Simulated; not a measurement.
## hypothetical Cs2CoO2: which magnetic order is lowest

A self-consistent run ends on one state, which hangs on the start. Several orders of hypothetical Cs2CoO2 are therefore started and their energies compared.

Main program and level: unnamed code; PBEsol with U = 2.1 eV on Co d; plane-wave spin-polarised DFT, collinear, default PAW files, relaxation of atoms and cell.

**1. Starting point**

It takes space group I4/mmm (No. 139, tetragonal). Conventional cell: a = 4.407 Å, b = 4.407 Å, c = 13.592 Å, α = 90.00°, β = 90.00°, γ = 90.00°. Cs has 5 O at 3.06 to 3.14 Å nearest. Co has 2 O at 1.69 Å nearest. O has 1 Co at 1.69 Å and 5 Cs at 3.06 to 3.14 Å nearest. invented: Cs2NiO2 (I4/mmm) with Co for Ni. Farther neighbours and most contacts between anions are not listed.

Coordinates:

```cif
data_structure
_symmetry_space_group_name_H-M 'I4/mmm'
_symmetry_Int_Tables_number 139
_cell_length_a 4.4073
_cell_length_b 4.4073
_cell_length_c 13.5923
_cell_angle_alpha 90.000
_cell_angle_beta 90.000
_cell_angle_gamma 90.000
_cell_volume 264.03
loop_
_atom_site_label
_atom_site_type_symbol
_atom_site_symmetry_multiplicity
_atom_site_Wyckoff_symbol
_atom_site_fract_x
_atom_site_fract_y
_atom_site_fract_z
_atom_site_occupancy
Cs1 Cs 4 e 0.00000 0.00000 0.34921 1
Co1 Co 2 a 0.00000 0.00000 0.00000 1
O1 O 4 e 0.00000 0.00000 0.12435 1
```

**2. A first, coarse relaxation**

Cell and atoms are relaxed together, until forces and stress fall under their thresholds.

Contents of input.yaml:

```yaml
crystal:
  lattice:
    - [-2.203668, 2.203668, 6.796158]
    - [2.203668, -2.203668, 6.796158]
    - [2.203668, 2.203668, -6.796158]
  atoms:
    - { symbol: Cs, position: [0.34920921, 0.34920921, 0.0] }
    - { symbol: Cs, position: [0.65079079, 0.65079079, 0.0] }
    - { symbol: Co, position: [0.0, 0.0, 0.0], spin: 3.0 }
    - { symbol: O, position: [0.12434534, 0.12434534, 0.0] }
    - { symbol: O, position: [0.87565466, 0.87565466, 0.0] }
magnetization:
  spin_polarized: true
kpoints:
  mp_grid: { grid: [6, 6, 6] }
hamiltonian:
  xc: pbesol
  hubbard: { sites: [{ species: Co, l: d, u_eff: 2.1 }] }
scf:
  occupations: { method: fermi_dirac, width: 0.02 }
  lower_state_search: "off"
relax:
  adjacent_minimum: "off"
  f_tol: 0.05
  max_steps: 40
  cell: { stress_tol: 0.5 }
```

Launch:

```sh
> dft run input.yaml --threads 2 --pin off --max-ram 5120MiB --backend cpu --events-out ev --progress --plain --runs-dir out
```

Numbers of over 12 decimals in the logs are rounded to 6 here.

Output:

```text
basis.fft_grid_basis auto: the FFT boxes are laid along the combinations [[1, 0, 1], [0, 1, 1], [0, 0, 1]] of the cell's own vectors, 4.407, 4.407 and 7.477 Å long. The dense box has 30×30×50 points. Along the cell's own vectors, as sized, it would have 50×50×50, 2.78 times as many. Of the 16 symmetry operations that the crystal satisfies within crystal.symmetry.tolerance (time reversal apart; of a slab, those that k [...]
Cs: projections on atomic orbitals take those of the free atom [Kr 4d10] 5s2 5p6 6s1, of charge +0.00 (hamiltonian.pseudopotentials.projection_atoms); the dataset's partial waves leave at most 8.5e-6 of an orbital's norm unspanned inside its sphere
Co: projections on atomic orbitals take those of the free atom [Ne] 3s2 3p6 3d7 4s2, of charge +0.00 (hamiltonian.pseudopotentials.projection_atoms); the dataset's partial waves leave at most 1.4e-6 of an orbital's norm unspanned inside its sphere
O: projections on atomic orbitals take those of the free atom [He] 2s2 2p4, of charge +0.00 (hamiltonian.pseudopotentials.projection_atoms); the dataset's partial waves leave at most 1.9e-8 of an orbital's norm unspanned inside its sphere
Engine: dft, aarch64-unknown-linux-gnu
Pseudopotentials: kind: paw
Pseudopotential: Cs, paw, valence charge 9, recommended cutoff 420 eV (normal), Cs.paw
Pseudopotential: Co, paw, valence charge 17, recommended cutoff 420 eV (normal), Co.paw
Pseudopotential: O, paw, valence charge 6, recommended cutoff 420 eV (normal), O.paw
Functional definition: PBEsol
  exchange = pbesol_x
  correlation = pbesol_c
Crystal: 5 atoms, lattice volume = 132.013 Å³
Basis set: ecut = 420 eV, 2623 PW (Γ), FFT grids on a1+a3, a2+a3, a3, exchange–correlation on 60×60×100 points (8 copies of the dense FFT grid, shifted against one another)
Bands: 30, of which v1, the nominal top of the filled ones, is band 24 counted from 1 (23 counted from 0)
Symmetry: 16 space group operations
Space group: I4/mmm (ITA 139), of the structure as read, at distance tolerance 5.1e-5 Å
Magnetic group: BNS 139.531 (UNI 1191), of the structure as read, at distance tolerance 5.1e-5 Å
k-points: 30 of 216
Non-local potential: Cs, projectors of the file, l = 0: 3, l = 1: 2, l = 2: 2, l = 3: 2
Non-local potential: Co, projectors of the file, l = 0: 3, l = 1: 2, l = 2: 3, l = 3: 1
Non-local potential: O, projectors of the file, l = 0: 2, l = 1: 2, l = 2: 1
PAW form: soft (Blöchl's): semilocal exchange-correlation on the pseudo side does not see the compensation charge
PAW frozen core: Cs, regenerated for the run's functional, and the local potential with it (the file was generated under x = pbe(κ = 0.804, μ = 0.219515), c = pbe(β = 0.066725))
PAW frozen core: Co, regenerated for the run's functional, and the local potential with it (the file was generated under x = pbe(κ = 0.804, μ = 0.219515), c = pbe(β = 0.066725))
PAW frozen core: O, regenerated for the run's functional, and the local potential with it (the file was generated under x = pbe(κ = 0.804, μ = 0.219515), c = pbe(β = 0.066725))
PAW one-centre angular grid: Cs, 194 points (default); XC on 64 Gauss nodes
PAW one-centre angular grid: Co, 590 points (default); XC on 64 Gauss nodes
PAW one-centre angular grid: O, 110 points (default); XC on 64 Gauss nodes
Initial density: superposition of atomic densities (chi_scale 0.1, normalization cell, long waves kept (reshape's long-wave potential 0.05 eV rms))
Starting moments: Σ|m| = 3 μB on 1 of 5 sites
Initial wavefunctions: pseudopotential atomic-orbital guess
Functional: x = pbesol(κ = 0.804, μ = 0.123457), c = pbesol(β = 0.046)
SCF iter   1: F=—  HF=-17386.261017 eV  |F-HF|=—  |Δ(HF+E_count)|=         —  Δρ=4.51e-2 (↑3.72e-2 ↓4.51e-2)  dr2=8.00e0  dr2_m=2.26e-1  M=2.896 μB ∫|m|=3.147 μB  β_m=0.30  ethr=3.10e-3  ⟨swp⟩=7.6  Hψ=8712  notcnv=0
[...]
SCF iter  13: F=—  HF=-17385.529994 eV  |F-HF|=—  |Δ(HF+E_count)|=   1.11e-6  Δρ=9.54e-6 (↑3.15e-6 ↓9.54e-6)  dr2=1.70e-7  dr2_m=2.35e-8  M=3.000 μB ∫|m|=3.220 μB  β_m=0.99  ethr=9.95e-9  ⟨swp⟩=2.0  Hψ=2596  notcnv=0  defer=110
SCF iter  14: F=-17385.529994 eV  HF=-17385.529994 eV  |F-HF|=4.91e-10  |Δ(HF+E_count)|=   1.20e-7  Δρ=2.51e-6 (↑1.39e-6 ↓2.51e-6)  dr2=1.86e-8  dr2_m=7.12e-10  M=3.000 μB ∫|m|=3.220 μB  ethr=2.13e-10  ⟨swp⟩=4.0  Hψ=5824  notcnv=0
SCF 1 converged in 14 iterations: F = -17385.529994 eV  dr2 = 1.86e-8
[...]
relax step   1: F+E_penalty+E_count = -17385.52999432 eV  Δ(F+E_penalty+E_count) = +0.000e0 eV  max|allowed force component| = 7.801e-1 eV/Å  Δτ_max = 0.0000 Å  P = +0.532 GPa  Ω = 132.013 Å³  (14 SCF iters, dr2 threshold 1.00e-7 eV, accepted)
[...]
relax step   2: F+E_penalty+E_count = -17385.55009238 eV  Δ(F+E_penalty+E_count) = -2.010e-2 eV  max|allowed force component| = 3.889e-1 eV/Å  Δτ_max = 0.0906 Å  P = +0.734 GPa  Ω = 128.525 Å³  energy of the carried Pulay correction = +5.110e-3 eV  (9 SCF iters, dr2 threshold 5.00e-7 eV, accepted)
[...]
relax step   4: F+E_penalty+E_count = -17385.55702465 eV  Δ(F+E_penalty+E_count) = +3.493e-3 eV  max|allowed force component| = 1.491e-2 eV/Å  Δτ_max = 0.0000 Å  P = +0.082 GPa  Ω = 129.243 Å³  stress off target by 3.01e-1 GPa  SCF on the basis re-selected at this cell (its energy is not comparable with the rows above)  (5 SCF iters)
basis re-selected at this cell: Δ(F+E_penalty+E_count) = +3.493e-3 eV, ΔP = -0.046 GPa vs the last step (what re-selecting the basis moved, of the pressure what is left beyond the Pulay correction that the steps carried, after the strain that the cell walked since its last selection, with what the two solves' SCF thresholds leave and, on support functions, any second-order correction that the steps lacked; it is no m [...]
SCF converged after 5 iterations
Magnetization: 3.0000 μB (25.0000 up, 22.0000 down)
Absolute magnetization: 3.2180 μB (∫|ρ↑−ρ↓|, with the PAW one-centre terms)
Spin contamination: 0.0254 ħ² per cell (⟨S²⟩ above its minimum at these occupations)
Per-site moments (μB) at R_I (Å): [(0.000518829, 1.233621), (0.000518829, 1.233621), (2.126279, 0.706696), (0.241188, 0.706696), (0.241188, 0.706696)]
Free energy (F): -17385.557025 eV
Harris-Foulkes:  -17385.557025 eV  (|F-HF|=5.83e-9)
Internal energy: -17385.557025 eV  (E = F + TS)
E sigma→0 (E₀):  -17385.557025 eV
Fermi energy:    6.156090 eV
--- Per-component energies (eV) ---
  E_band       = -563.436475
  E_kinetic    = 1080.794813
  E_local      = -6405.293543  (includes V_loc(G=0)·N_el)
  E_nonlocal   = 614.384035
  E_hartree    = 2695.724795
  E_xc         = -647.302938
  E_vxc        = -641.629228  (∫ρ·V_xc dr)
  E_hubbard    = 0.841902  (on-site DFT+U / exact-exchange correction)
  E_vhub       = -5.936162  (the Hubbard potential's part of the band-sum identity)
  E_paw        = -11751.746552  (= ΣΔE_a)
  E_vpaw       = -597.212007  (= ΣTr[D̂ρ^β])
  E_aug_tail   = 0.004845  (compensation charges beyond the density's cutoff)
  E_ewald      = -2973.511697
  E_core_change = 0.547315  (= ΣΔE_core)
  E_smearing   = -0.000000  (= −TS)
  E_closure    = 0.000000  (closes the sum)
  Σ components = -17385.557025   (vs F -17385.557025, Δ=0.00e0)
--- Forces (eV/Å), atoms counted from 1 ---
  atom   1  Cs    -0.00000000     0.00000000    -0.01490800
  atom   2  Cs    -0.00000000     0.00000000     0.01490800
  atom   3  Co    -0.00000000     0.00000000     0.00000000
  atom   4  O      0.00000000    -0.00000000     0.01064592
  atom   5  O      0.00000000     0.00000000    -0.01064592
  max |Σ_I F_I| component: 5.20e-18 eV/Å
--- Stress (GPa, compression-positive) ---
       -0.026893       0.000000      -0.000000
        0.000000      -0.026893      -0.000000
       -0.000000       0.000000       0.300843
  P = ⅓ Tr σ = 0.0824 GPa (0.824 kbar)
Occupation matrices written to <dir>
--- Relaxed structure (3 steps of the walk, 3 accepted, 1 SCFs on fresh bases) ---
  F+E_penalty+E_count = -17385.55702465 eV   max|allowed force component| = 1.491e-2 eV/Å   (the final SCF, on the basis selected at the relaxed cell)
  cell:  # Å, volume = 129.2432 Å³
    - [-2.181587, 2.181587, 6.788947]
    - [2.181587, -2.181587, 6.788947]
    - [2.181587, 2.181587, -6.788947]
  atoms:
    - { symbol: Cs, position: [0.346431, 0.346431, 0] }
    - { symbol: Cs, position: [0.653569, 0.653569, 0] }
    - { symbol: Co, position: [-3.828759151810793e-19, -3.828759151810786e-19, 0] }
    - { symbol: O, position: [0.126176, 0.126176, 0] }
    - { symbol: O, position: [0.873824, 0.873824, 0] }
```

Run time: 26 s. Hardware: 2 threads of Arm Neoverse V2, shared host; peak memory 0.6 GiB.

Step by step:

| step | energy less that of the first step (eV) | largest force component (eV/Å) | pressure (GPa) | volume (Å³) |
| --- | --- | --- | --- | --- |
| 1 | 0.0000 | 0.7801 | 0.53 | 132.01 |
| 2 | -0.0201 | 0.3889 | 0.73 | 128.53 |
| 3 | -0.0305 | 0.0149 | 0.13 | 129.24 |
| 4* | -0.0270 | 0.0149 | 0.08 | 129.24 |

Relaxation steps marked * repeat the geometry before them on a plane-wave basis chosen anew for their cell, so energy and pressure can jump there.

Forces are held to the 16 operations that the run works with; a distortion that breaks them can't arise in this run.

| conventional cell, symmetrised | before | after | change |
| --- | --- | --- | --- |
| a (Å) | 4.407 | 4.363 | -1.0 % |
| b (Å) | 4.407 | 4.363 | -1.0 % |
| c (Å) | 13.592 | 13.578 | -0.1 % |
| volume (Å³/atom) | 26.40 | 25.85 | -2.1 % |

The atoms that moved most (Å, as changes of fractional coordinates times the final cell):

| atom | dx | dy | dz | length |
| --- | --- | --- | --- | --- |
| Cs1 | 0.000 | 0.000 | -0.038 | 0.038 |
| Cs2 | 0.000 | 0.000 | 0.038 | 0.038 |
| O5 | 0.000 | 0.000 | -0.025 | 0.025 |
| O4 | 0.000 | 0.000 | 0.025 | 0.025 |

Final coordinates:

```xyz
5
Lattice="-2.1816 2.1816 6.7889 2.1816 -2.1816 6.7889 2.1816 2.1816 -6.7889" Properties=species:S:1:pos:R:3 pbc="T T T"
Cs    0.0000    0.0000    4.7038
Cs    0.0000    0.0000    8.8741
Co    0.0000    0.0000    0.0000
O     0.0000    0.0000    1.7132
O     0.0000    0.0000   11.8647
```

The relaxation ends with a largest force component of 0.015 eV/Å and a pressure of 0.08 GPa.

**3. Relaxation**

This relaxation starts from the cell in which the run before ended, with a plane-wave basis chosen for that cell.

input.yaml, the sections that differ from step 2:

```yaml
crystal:
  lattice:
    - [-2.18158741, 2.18158741, 6.7889465]
    - [2.18158741, -2.18158741, 6.7889465]
    - [2.18158741, 2.18158741, -6.7889465]
  atoms:
    - { symbol: Cs, position: [0.34643065, 0.34643065, 0.0] }
    - { symbol: Cs, position: [0.65356935, 0.65356935, 0.0] }
    - { symbol: Co, position: [0.0, 0.0, 0.0], spin: 3.0 }
    - { symbol: O, position: [0.1261758, 0.1261758, 0.0] }
    - { symbol: O, position: [0.8738242, 0.8738242, 0.0] }
kpoints:
  mp_grid: { grid: [8, 8, 8] }
relax:
  adjacent_minimum: "off"
  f_tol: 0.01
  max_steps: 60
  cell: {}
# magnetization, hamiltonian, scf: as in step 2
```

Output:

```text
[...]
Crystal: 5 atoms, lattice volume = 129.243 Å³
Basis set: ecut = 420 eV, 2511 PW (Γ), FFT grids on a1+a3, a2+a3, a3, exchange–correlation on 60×60×100 points (8 copies of the dense FFT grid, shifted against one another)
Bands: 30, of which v1, the nominal top of the filled ones, is band 24 counted from 1 (23 counted from 0)
Symmetry: 16 space group operations
[...]
k-points: 59 of 512
[...]
Starting moments: Σ|m| = 3 μB on 1 of 5 sites
[...]
SCF iter   1: F=—  HF=-17386.324907 eV  |F-HF|=—  |Δ(HF+E_count)|=         —  Δρ=4.53e-2 (↑3.57e-2 ↓4.53e-2)  dr2=7.79e0  dr2_m=1.98e-1  M=2.997 μB ∫|m|=3.213 μB  β_m=0.30  ethr=3.10e-3  ⟨swp⟩=7.5  Hψ=16980  notcnv=0
[...]
SCF iter  12: F=-17385.557122 eV  HF=-17385.557122 eV  |F-HF|=5.29e-8  |Δ(HF+E_count)|=   3.95e-8  Δρ=6.43e-6 (↑2.24e-6 ↓6.43e-6)  dr2=7.12e-8  dr2_m=7.54e-9  M=3.000 μB ∫|m|=3.218 μB  ethr=2.13e-10  ⟨swp⟩=4.0  Hψ=11290  notcnv=0
SCF 1 converged in 12 iterations: F = -17385.557122 eV  dr2 = 7.12e-8
[...]
relax step   1: F+E_penalty+E_count = -17385.55712176 eV  Δ(F+E_penalty+E_count) = +0.000e0 eV  max|allowed force component| = 1.502e-2 eV/Å  Δτ_max = 0.0000 Å  P = +0.082 GPa  Ω = 129.243 Å³  (12 SCF iters, dr2 threshold 1.00e-7 eV, accepted)
[...]
relax step   2: F+E_penalty+E_count = -17385.55710213 eV  Δ(F+E_penalty+E_count) = +1.964e-5 eV  max|allowed force component| = 3.534e-2 eV/Å  Δτ_max = 0.0205 Å  P = +0.006 GPa  Ω = 129.494 Å³  energy of the carried Pulay correction = -3.685e-4 eV  (7 SCF iters, dr2 threshold 2.17e-7 eV, accepted)
[...]
relax step   4: F+E_penalty+E_count = -17385.55787462 eV  Δ(F+E_penalty+E_count) = -5.364e-4 eV  max|allowed force component| = 8.138e-3 eV/Å  Δτ_max = 0.0008 Å  P = -0.008 GPa  Ω = 129.372 Å³  energy of the carried Pulay correction = -1.889e-4 eV  (6 SCF iters, dr2 threshold 3.02e-8 eV, accepted)
[...]
relax step   6: F+E_penalty+E_count = -17385.55834726 eV  Δ(F+E_penalty+E_count) = -2.661e-4 eV  max|allowed force component| = 1.694e-3 eV/Å  Δτ_max = 0.0017 Å  P = -0.001 GPa  Ω = 129.229 Å³  energy of the carried Pulay correction = +1.995e-4 eV  (8 SCF iters, dr2 threshold 1.04e-8 eV, accepted)
[...]
relax step   7: F+E_penalty+E_count = -17385.55819553 eV  Δ(F+E_penalty+E_count) = +1.517e-4 eV  max|allowed force component| = 1.715e-3 eV/Å  Δτ_max = 0.0000 Å  P = -0.001 GPa  Ω = 129.229 Å³  stress off target by 1.16e-2 GPa  SCF on the basis re-selected at this cell (its energy is not comparable with the rows above)  (5 SCF iters)
[...]
SCF converged after 5 iterations
Magnetization: 3.0000 μB (25.0000 up, 22.0000 down)
Absolute magnetization: 3.2195 μB (∫|ρ↑−ρ↓|, with the PAW one-centre terms)
[...]
Per-site moments (μB) at R_I (Å): [(0.000762564, 1.244148), (0.000762564, 1.244148), (2.128635, 0.707241), (0.241021, 0.707241), (0.241021, 0.707241)]
Free energy (F): -17385.558196 eV
[...]
Internal energy: -17385.558196 eV  (E = F + TS)
E sigma→0 (E₀):  -17385.558196 eV
Fermi energy:    6.172125 eV
[...]
--- Forces (eV/Å), atoms counted from 1 ---
  atom   1  Cs    -0.00000000     0.00000000    -0.00022485
  atom   2  Cs    -0.00000000     0.00000000     0.00022485
  atom   3  Co    -0.00000000     0.00000000    -0.00000000
  atom   4  O      0.00000000     0.00000000    -0.00171467
  atom   5  O      0.00000000     0.00000000     0.00171467
  max |Σ_I F_I| component: 1.08e-18 eV/Å
--- Stress (GPa, compression-positive) ---
       -0.007161       0.000000       0.000000
        0.000000      -0.007161       0.000000
        0.000000       0.000000       0.011566
  P = ⅓ Tr σ = -0.0009 GPa (-0.009 kbar)
Occupation matrices written to <dir>
--- Relaxed structure (5 steps of the walk, 5 accepted, 2 SCFs on fresh bases) ---
[...]
cell:  # Å, volume = 129.2286 Å³
    - [-2.172891, 2.172891, 6.842625]
    - [2.172891, -2.172891, 6.842625]
    - [2.172891, 2.172891, -6.842625]
  atoms:
    - { symbol: Cs, position: [0.345674, 0.345674, 0] }
    - { symbol: Cs, position: [0.654326, 0.654326, 0] }
    - { symbol: Co, position: [0, 0, 0] }
    - { symbol: O, position: [0.125283, 0.125283, 0] }
    - { symbol: O, position: [0.874717, 0.874717, 0] }
```

Run time: 78 s. Hardware: 2 threads; peak memory 0.76 GiB; 2.5 min of CPU time.

Relaxation path:

| step | energy less that of the first step (eV) | largest force component (eV/Å) | pressure (GPa) | volume (Å³) |
| --- | --- | --- | --- | --- |
| 1 | 0.0000 | 0.0150 | 0.08 | 129.24 |
| 2 | 0.0000 | 0.0353 | 0.01 | 129.49 |
| 3 | -0.0002 | 0.0220 | -0.05 | 129.66 |
| 4 | -0.0008 | 0.0081 | -0.01 | 129.37 |
| 5* | -0.0010 | 0.0082 | 0.00 | 129.37 |
| 6 | -0.0012 | 0.0017 | 0.00 | 129.23 |
| 7* | -0.0011 | 0.0017 | 0.00 | 129.23 |

Relaxation steps marked * repeat the geometry before them on a plane-wave basis chosen anew for their cell, so energy and pressure can jump there.

Forces are held to the 16 operations that the run works with; a distortion that breaks them can't arise in this run.

| conventional cell, symmetrised | before | after | change |
| --- | --- | --- | --- |
| a (Å) | 4.363 | 4.346 | -0.4 % |
| b (Å) | 4.363 | 4.346 | -0.4 % |
| c (Å) | 13.578 | 13.685 | +0.8 % |
| volume (Å³/atom) | 25.85 | 25.85 | -0.0 % |

The atoms that moved most (Å, as changes of fractional coordinates times the final cell):

| atom | dx | dy | dz | length |
| --- | --- | --- | --- | --- |
| O4 | 0.000 | 0.000 | -0.012 | 0.012 |
| O5 | 0.000 | 0.000 | 0.012 | 0.012 |
| Cs1 | 0.000 | 0.000 | -0.010 | 0.010 |
| Cs2 | 0.000 | 0.000 | 0.010 | 0.010 |

The relaxed structure:

```cif
data_structure
_symmetry_space_group_name_H-M 'P 1'
_symmetry_Int_Tables_number 1
_cell_length_a 7.5010
_cell_length_b 7.5010
_cell_length_c 7.5010
_cell_angle_alpha 146.322
_cell_angle_beta 146.322
_cell_angle_gamma 48.368
_cell_volume 129.23
loop_
_atom_site_label
_atom_site_type_symbol
_atom_site_fract_x
_atom_site_fract_y
_atom_site_fract_z
_atom_site_occupancy
Cs1 Cs 0.34567 0.34567 0.00000 1
Cs2 Cs 0.65433 0.65433 0.00000 1
Co3 Co 0.00000 0.00000 0.00000 1
O4 O 0.12528 0.12528 0.00000 1
O5 O 0.87472 0.87472 0.00000 1
```

The relaxation ends with a largest force component of 0.0017 eV/Å and a pressure of 0.00 GPa.

(Continued in part 2 of 3.)

[Logs and program files are shortened in this print: banners, set-up blocks, solver, clock and traceback lines can be left out without a mark of their own.]

[Logs are printed without paths, hosts, clocks, repeated set-up lines and the standing remarks that a program may print on its own settings, such as how far it seeks lower states.]

[Hosts, paths, dates, database ids (printed as entryN), source tags and the programs' standing remarks are cut or masked in the printed files.]

[Where a cell is said to come from a database of computed structures, the database is the Materials Project.]
